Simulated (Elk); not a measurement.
## Electronic structure of magnetic SrFeO3

How do the spin channels of SrFeO3 fill?

Calculated with Elk 11.2.3 (patched build); PBE; all-electron APW+lo, Dirac cores, scalar-relativistic bands.

## 1. The structure

Symmetry: Pm-3m, No. 221, cubic system. The conventional cell has a = 3.829 Å, b = 3.829 Å, c = 3.829 Å, α = 90.00°, β = 90.00°, γ = 90.00°. Nearest to Sr lie 12 O at 2.71 Å. Fe has 6 O at 1.91 Å nearest. O has 2 Fe at 1.91 Å and 4 Sr at 2.71 Å nearest. Farther neighbours and most contacts between anions are not listed.

As a file:

```cif
data_structure
_symmetry_space_group_name_H-M 'Pm-3m'
_symmetry_Int_Tables_number 221
_cell_length_a 3.8288
_cell_length_b 3.8288
_cell_length_c 3.8288
_cell_angle_alpha 90.000
_cell_angle_beta 90.000
_cell_angle_gamma 90.000
_cell_volume 56.13
loop_
_atom_site_label
_atom_site_type_symbol
_atom_site_symmetry_multiplicity
_atom_site_Wyckoff_symbol
_atom_site_fract_x
_atom_site_fract_y
_atom_site_fract_z
_atom_site_occupancy
Sr1 Sr 1 a 0.00000 0.00000 0.00000 1
Fe1 Fe 1 b 0.50000 0.50000 0.50000 1
O1 O 3 c 0.00000 0.50000 0.50000 1
```

The cell comes from a database of computed structures and need not be the stable phase.

## 2. Ground-state run

Bands and densities of states are read from a converged potential, so the magnetic state comes first.

This is the lowest of the starts that converged (ferro +).

Moments are seeded by fields in the spheres (the last three columns under atoms), set against the wanted direction and reduced each loop.

Input file elk.in:

```
tasks
  0
  33
  73

xctype
  20

rgkmax
  7.0

nempty
  12

swidth
  0.003

reducebf
  0.6

epsengy
  1e-05

maxscl
  100

lmaxi
  3

nrmtscf
  0.5

spinpol
  .true.

sppath
  './'

avec
  7.23540945153 0.00000000000 0.00000000000
  0.00000000000 7.23540945153 0.00000000000
  0.00000000000 0.00000000000 7.23540945153

atoms
  3
  'Sr.in'
  1
  0.0000000000 0.0000000000 0.0000000000   0.000000 0.000000 0.000000
  'Fe.in'
  1
  0.5000000000 0.5000000000 0.5000000000   0.000000 0.000000 -0.300000
  'O.in'
  3
  0.0000000000 0.5000000000 0.5000000000   0.000000 0.000000 0.000000
  0.5000000000 0.0000000000 0.5000000000   0.000000 0.000000 0.000000
  0.5000000000 0.5000000000 0.0000000000   0.000000 0.000000 0.000000

ngridk
  6 6 6

plot3d
  0 0 0
  1 0 0
  0 1 0
  0 0 1
  20 20 20
```

Launch:

```sh
OMP_NUM_THREADS=2 elk
```

Numbers of over 12 decimals in the logs are rounded to 6 here.

Output:

```text
┌─────────────────────────┐
│ Elk code version 11.2.3 │
└─────────────────────────┘

All units are atomic (Hartree, Bohr, etc.)

┌─────────────────────────────────────────────────┐
│ Ground-state run starting from atomic densities │
└─────────────────────────────────────────────────┘

Lattice vectors :
   7.235409452       0.000000000       0.000000000
   0.000000000       7.235409452       0.000000000
   0.000000000       0.000000000       7.235409452

Species : 1 (Sr)
 parameters loaded from : Sr.in
 name : strontium
 nuclear charge    :   -38.00000000
 electronic charge :    38.00000000
 atomic mass :    159721.4892
 muffin-tin radius :    2.600000000
 number of radial points in muffin-tin :    297
 inner part over the whole radius :   0.9826308362E-02
 number on inner part of muffin-tin    :    207
 approximate nuclear radius :   0.8067967193E-04
 number of mesh points to nuclear radius :     95
 atomic positions (lattice), magnetic fields (Cartesian) :
  1 :   0.00000000  0.00000000  0.00000000    0.00000000  0.00000000  0.00000000

Species : 2 (Fe)
 parameters loaded from : Fe.in
 name : iron
 nuclear charge    :   -26.00000000
 electronic charge :    26.00000000
 atomic mass :    101799.2075
 muffin-tin radius :    2.038688415
 number of radial points in muffin-tin :    249
 inner part over the whole radius :   0.9603928235E-02
 number on inner part of muffin-tin    :    171
 approximate nuclear radius :   0.7160107270E-04
 number of mesh points to nuclear radius :     77
 atomic positions (lattice), magnetic fields (Cartesian) :
  1 :   0.50000000  0.50000000  0.50000000    0.00000000  0.00000000 -0.30000000

Species : 3 (O)
 parameters loaded from : O.in
 name : oxygen
 nuclear charge    :   -8.000000000
 electronic charge :    8.000000000
 atomic mass :    29165.12205
 muffin-tin radius :    1.529016311
 number of radial points in muffin-tin :    149
 inner part over the whole radius :   0.9152111205E-02
 number on inner part of muffin-tin    :     99
 approximate nuclear radius :   0.5115538663E-04
 number of mesh points to nuclear radius :     39
 atomic positions (lattice), magnetic fields (Cartesian) :
  1 :   0.00000000  0.50000000  0.50000000    0.00000000  0.00000000  0.00000000
  2 :   0.50000000  0.00000000  0.50000000    0.00000000  0.00000000  0.00000000
  3 :   0.50000000  0.50000000  0.00000000    0.00000000  0.00000000  0.00000000

Total number of atoms per unit cell :    5
Total muffin-tin volume :    154.0357206
 ratio of muffin-tin to unit cell volume :   0.4066606083

Spin treatment :
 spin-polarised
 global magnetic field (Cartesian) :    0.000000000       0.000000000       0.000000000
 collinear magnetisation in z-direction

Number of Bravais lattice symmetries :   48
Number of crystal symmetries         :   48
Crystal has inversion symmetry
Real symmetric eigensolver will be used

k-point grid :      6     6     6
k-point offset :    0.000000000       0.000000000       0.000000000
k-point set is reduced with full crystal symmetry group
Total number of k-points :       20

Muffin-tin radius times maximum |G+k| :    7.000000000
 using average radius
Maximum |G+k| for APW functions       :    3.793734710
Maximum (1/2)|G+k|²                   :    7.196211524
Maximum |G| for potential and density :    12.00000000
Constant for pseudocharge density :    8
 order of it for each species :   15  15  15
 order of it for pair densities of each species (exact exchange by exxq0 0: 15) :   15  12   5
Radial integration step length :    1

G-vector grid sizes :     28    28    28
Number of G-vectors :    11067

Maximum angular momentum used for
 APW functions            :    8
 outer part of muffin-tin :    6
 inner part of muffin-tin :    3

Number of empty states         :     60
Total number of valence states :    166
Total number of core states    :     44

Third-order local-orbitals added for an l without core states : T
Total number of local-orbitals :     55

Exchange-correlation functional :     20     0     0
 Perdew-Burke-Ernzerhof, Phys. Rev. Lett. 77, 3865 (1996)
 gradient requirement :    1
 generalised gradient approximation (GGA)

Smearing type :    3
 Fermi-Dirac
Smearing width :   0.3000000000E-02
Effective electronic temperature (K) :    947.3250744

Mixing type :    3
 Broyden mixing, J. Phys. A: Math. Gen. 17, L317 (1984)

Kohn-Sham potential initialised from atomic data

┌──────────────────────────────┐
│ Self-consistent loop started │
└──────────────────────────────┘

┌─────────────────┐
│ Loop number : 1 │
└─────────────────┘

Energies :
 Fermi                       :     0.172696
 sum of occupied eigenvalues :     -2727.6859658093
 electron kinetic            :      4785.9435975785
 core electron kinetic       :      4553.6419732059
 Coulomb                     :     -9278.2780365795
 Coulomb potential           :     -7274.7802672441
 nuclear-nuclear             :     -659.97597515106
 electron-nuclear            :     -9977.4824531997
 Hartree                     :      1359.1803917713
 Madelung                    :     -5640.8879029574
 xc potential                :     -238.67720826541
 xc effective B-field        :    -0.235838
 external B-field            :      0.000000
 exchange                    :     -182.89066141827
 correlation                 :     -3.907573
 electron entropic           :    -0.12878305203414E-02
 total energy                :     -4679.1339615111
 (external B-field energy excluded from total)

Density of states at Fermi energy :    44.55193251
 (states/Hartree/unit cell)

Estimated indirect band gap :   0.8021499125E-02
 from k-point 4 to k-point 5
Estimated direct band gap   :   0.1135066917E-01
 at k-point 2

Charges :
 core                        :    44.00000000
 valence                     :    44.00000000
 interstitial                :    6.907254144
 muffin-tins (core leakage)
  species : 1 (Sr)
   atom 1                    :    35.92261918     ( -0.4193195999E-04)
  species : 2 (Fe)
   atom 1                    :    22.94190119     ( -0.4618940017E-04)
  species : 3 (O)
   atom 1                    :    7.409408494     ( -0.5696457427E-04)
   atom 2                    :    7.409408494     ( -0.5696457427E-04)
   atom 3                    :    7.409408494     ( -0.5696457427E-04)
 total in muffin-tins        :    81.09274586
 total calculated charge     :    87.99979813
 total charge                :    88.00000000
 error                       :   0.2018729500E-03

Moments :
 interstitial                :   0.2141711235
 muffin-tins
  species : 1 (Sr)
   atom 1                    :   0.6717935311E-02
  species : 2 (Fe)
   atom 1                    :    3.232824573
  species : 3 (O)
   atom 1                    :   0.5806466281E-01
   atom 2                    :   0.5806466281E-01
   atom 3                    :   0.5806466281E-01
 total in muffin-tins        :    3.413736497
 total moment                :    3.627907620

[... earlier loops left out ...]

┌──────────────────┐
│ Loop number : 21 │
└──────────────────┘

Energies :
 Fermi                       :     0.265304
 sum of occupied eigenvalues :     -2717.4066190482
 electron kinetic            :      4790.8313689152
 core electron kinetic       :      4553.0205621749
 Coulomb                     :     -9282.5200945287
 Coulomb potential           :     -7265.4781497471
 nuclear-nuclear             :     -659.97597515106
 electron-nuclear            :     -9995.1060255965
 Hartree                     :      1372.5619062189
 Madelung                    :     -5649.7810196551
 xc potential                :     -242.58752237538
 xc effective B-field        :    -0.172316
 external B-field            :      0.000000
 exchange                    :     -182.92503861273
 correlation                 :     -3.934636
 electron entropic           :    -0.16316558495620E-02
 total energy                :     -4678.5500320986
 (external B-field energy excluded from total)

Density of states at Fermi energy :    58.75506195
 (states/Hartree/unit cell)

Estimated indirect band gap :   0.4787453706E-03
 from k-point 2 to k-point 5
Estimated direct band gap   :   0.1136233969E-02
 at k-point 5

Charges :
 core                        :    44.00000000
 valence                     :    44.00000000
 interstitial                :    7.159330716
 muffin-tins (core leakage)
  species : 1 (Sr)
   atom 1                    :    36.02687463     ( -0.4282720063E-04)
  species : 2 (Fe)
   atom 1                    :    24.06120927     ( -0.4618940153E-04)
  species : 3 (O)
   atom 1                    :    6.917528461     ( -0.5695854393E-04)
   atom 2                    :    6.917528461     ( -0.5695854393E-04)
   atom 3                    :    6.917528461     ( -0.5695854393E-04)
 total in muffin-tins        :    80.84066928
 total calculated charge     :    87.99994759
 total charge                :    88.00000000
 error                       :   0.5240808368E-04

Moments :
 interstitial                :   0.1626393877
 muffin-tins
  species : 1 (Sr)
   atom 1                    :   0.1276472061E-01
  species : 2 (Fe)
   atom 1                    :    2.767012194
  species : 3 (O)
   atom 1                    :   0.1405941770
   atom 2                    :   0.1405941770
   atom 3                    :   0.1405941770
 total in muffin-tins        :    3.201559446
 total moment                :    3.364198834

┌──────────────────────────────┐
│ Self-consistent loop stopped │
└──────────────────────────────┘

Wrote STATE.OUT
```

Elapsed: 3 min, on 2 threads of Intel Xeon 6975P-C (Granite Rapids), shared host; peak memory 0.11 GiB; 5.7 min of CPU time.

Spin moment in the muffin-tin sphere by atom:

| atom | spin moment in the muffin-tin sphere (μB) |
| --- | --- |
| Sr1 | 0.01 |
| Fe2 | 2.77 |
| O3 | 0.14 |
| O4 | 0.14 |
| O5 | 0.14 |

Numbers from this step:

| Item | Value |
| --- | --- |
| density of states at the Fermi level | 2.159 states/eV/cell |
| moment between the spheres | 0.1626 μB |
| magnetization | 3.364 μB |
| final state | ferromagnetic |

## 3. Levels along a path and on the mesh

The potential is kept. Point names follow a standard table for this cell's lattice and can differ from other conventions. The density of states is interpolated from the levels on the mesh (so its value at the Fermi level can differ from the smeared one of the ground-state run), and the bands are solved anew along a path of special points.

elk.in, as its differences from that of step 2:

```diff
@@ -1,5 +1,5 @@
 tasks
-  0
-  33
-  73
+  10
+  20
+  15
 
@@ -50,3 +50,3 @@
   1
-  0.5000000000 0.5000000000 0.5000000000   0.000000 0.000000 -0.300000
+  0.5000000000 0.5000000000 0.5000000000   0.000000 0.000000 -0.000300
   'O.in'
@@ -60,7 +60,14 @@
 
-plot3d
-  0 0 0
-  1 0 0
-  0 1 0
-  0 0 1
-  20 20 20
+wplot
+  300 60 1
+  -0.35000 0.25000
+
+plot1d
+  7 84
+  0.00000000 0.00000000 0.00000000
+  0.00000000 0.50000000 0.00000000
+  0.50000000 0.50000000 0.00000000
+  0.00000000 0.00000000 0.00000000
+  0.50000000 0.50000000 0.50000000
+  0.00000000 0.50000000 0.00000000
+  0.50000000 0.50000000 0.50000000
```

Launch:

```sh
OMP_NUM_THREADS=2 elk
```

Output:

```text
┌─────────────────────────────────┐
│ Elk code version 11.2.3 started │
└─────────────────────────────────┘

Info(readinput): the functional depends on the density's gradient
 twice the muffin-tin radial points are taken where nrmtscf is not given

┌───────────────────┐
│ Current task : 10 │
└───────────────────┘
Info(checkmt): changed muffin-tin radius of species 2 (Fe) from   2.4000 to   2.0387
Info(checkmt): changed muffin-tin radius of species 3 (O) from   1.8000 to   1.5290

Info(writedos):
 Total density of states written to TDOS.OUT

 Partial density of states written to PDOS_Sss_Aaaaa.OUT
 for all species and atoms

 Spin-quantisation axis :    0.000000000       0.000000000       1.000000000

 Eigenvalues of a random matrix symmetrised with the site
 symmetries in the Yₗₘ basis written to ELMIREP.OUT for all
 species and atoms. Degenerate eigenvalues correspond to
 irreducible representations of each site symmetry group

 Interstitial density of states written to IDOS.OUT

 Fermi energy is at zero in plots

 DOS units are states/Hartree/unit cell

┌───────────────────┐
│ Current task : 20 │
└───────────────────┘

Info(bandstr):
 Band structure plot written to BAND.OUT

 Fermi energy is at zero in plot

 Vertex location lines written to BANDLINES.OUT

┌───────────────────┐
│ Current task : 15 │
└───────────────────┘

Info(writelsj):
 muffin-tin L, S and J expectation values written to LSJ.OUT

┌──────────────────┐
│ Elk code stopped │
└──────────────────┘
```

It took 63 s on 2 threads; peak memory 0.16 GiB.

Electronic bands along the path, in eV, zero at the Fermi level; # counts the bands kept:

| point | up #11 | up #12 | up #13 | up #14 | down #10 | down #11 | down #12 | down #13 |
| --- | --- | --- | --- | --- | --- | --- | --- | --- |
| Γ | -2.10 | -1.34 | -1.34 | -1.34 | -0.72 | -0.72 | -0.72 | 0.43 |
| 0.45 of the way | -1.88 | -1.23 | -1.23 | -0.29 | -0.69 | 0.30 | 0.30 | 0.44 |
| X | -1.84 | -0.96 | -0.96 | 0.53 | -0.65 | 0.44 | 1.02 | 1.02 |
| 0.55 of the way | -1.14 | -1.11 | -1.05 | 1.86 | 0.44 | 0.96 | 0.96 | 1.16 |
| M | -1.25 | -0.97 | -0.97 | 2.74 | 0.93 | 0.93 | 1.07 | 1.29 |
| halfway | -1.55 | -1.27 | -1.14 | 0.94 | 0.34 | 0.41 | 0.51 | 1.04 |
| Γ | -2.10 | -1.34 | -1.34 | -1.34 | -0.72 | -0.72 | -0.72 | 0.43 |
| halfway | -1.60 | -1.53 | 0.89 | 0.89 | 0.50 | 0.63 | 0.63 | 2.59 |
| R | -0.89 | -0.89 | 2.75 | 2.75 | 1.30 | 1.30 | 1.30 | 4.36 |
| halfway | -1.27 | -0.99 | 0.81 | 1.92 | 0.66 | 0.98 | 1.06 | 2.54 |
| X | -1.84 | -0.96 | -0.96 | 0.53 | -0.65 | 0.44 | 1.02 | 1.02 |
| 0.47 of the way | -1.27 | -0.99 | 0.61 | 1.82 | 0.58 | 0.96 | 1.05 | 2.36 |
| R | -0.89 | -0.89 | 2.75 | 2.75 | 1.30 | 1.30 | 1.30 | 4.36 |

The density of states has structure finer than the step of the table below, so its rows give means over 1 eV, whole bins alone (the curve runs from -9.52 to 6.75 eV). Peaks (eV: height): up -5.0: 3.98, -2.4: 3.64, -1.3: 5.94; down -5.9: 1.12, -4.6: 3.68, -1.8: 3.67, 0.9: 5.35; Sr1 p up -5.3: 0.0537, -2.4: 0.054, -1.3: 0.0404; Sr1 p down -4.6: 0.0565, -4.2: 0.0416, -1.8: 0.0398, 1.0: 0.0128; Fe2 d up -6.2: 0.758, -5.0: 1.53, -3.8: 0.906, -1.3: 1.93.

Density of states against energy, zero at the Fermi level; means over each step; 7 of 8 lines; values in states/eV/cell:

| energy (eV) | up | down | Sr1 p up | Sr1 p down | Fe2 d up | Fe2 d down | O3 p up |
| --- | --- | --- | --- | --- | --- | --- | --- |
| -8 | 0 | 0 | 0 | 0 | 0 | 0 | 0 |
| -7 | 0.540 | 0.0511 | 3.3e-4 | 5.8e-6 | 0.132 | 0.00117 | 0.0739 |
| -6 | 1.62 | 0.797 | 0.00825 | 7.5e-4 | 0.590 | 0.0962 | 0.193 |
| -5 | 2.84 | 2.15 | 0.0378 | 0.0169 | 1.04 | 0.414 | 0.315 |
| -4 | 0.994 | 1.69 | 0.00192 | 0.0336 | 0.534 | 0.267 | 0.0815 |
| -3 | 0.660 | 1.15 | 0.00734 | 0.0120 | 0.0815 | 0.184 | 0.116 |
| -2 | 3.06 | 2.04 | 0.0243 | 0.0210 | 0.730 | 0.128 | 0.502 |
| -1 | 2.76 | 1.13 | 0.0156 | 0.00355 | 0.877 | 0.0390 | 0.438 |
| 0 | 0.479 | 0.859 | 4.6e-4 | 0.00110 | 0.233 | 0.611 | 0.0557 |
| 1 | 0.485 | 2.63 | 1.5e-4 | 0.00586 | 0.236 | 1.93 | 0.0585 |
| 2 | 0.511 | 0.542 | 1.1e-5 | 1.0e-4 | 0.244 | 0.378 | 0.0723 |
| 3 | 0.0529 | 0.554 | 0 | 3.6e-5 | 0.0252 | 0.353 | 0.00765 |
| 4 | 0 | 0.396 | 0 | 0 | 0 | 0.241 | 0 |
| 5 | 0 | 0 | 0 | 0 | 0 | 0 | 0 |
| 6 | 0.0233 | 0.0126 | 4.4e-5 | 1.7e-5 | 0 | 0 | 2.1e-4 |

## 4. What came out

```yaml
state: ferromagnetic
largest_moment: 2.77 μB
```

What this shows: Right at the Fermi level (the table gives means over its steps) the density of states is 0.52 states/eV a cell for spin up and 1.0 for spin down. Within the window shown, the centres of the Fe2 d states of the two spins lie 2.9 eV apart, a rough measure of the splitting of the spins. The state is the lowest of the starts that converged; no opposed start was among them. These are Kohn–Sham levels without spin–orbit coupling. With a GGA and lmaxo under 10 this build's totals carry angular errors that reach some ten meV an atom in oxides, so smaller differences are in doubt.

[Logs and program files are shortened in this print: banners, set-up blocks, solver, clock and traceback lines can be left out without a mark of their own.]

[Logs are printed without paths, hosts, clocks, repeated set-up lines and the standing remarks that a program may print on its own settings, such as how far it seeks lower states.]

[Hosts, paths, dates, database ids (printed as entryN), source tags and the programs' standing remarks are cut or masked in the printed files.]

[Where a cell is said to come from a database of computed structures, the database is the Materials Project.]
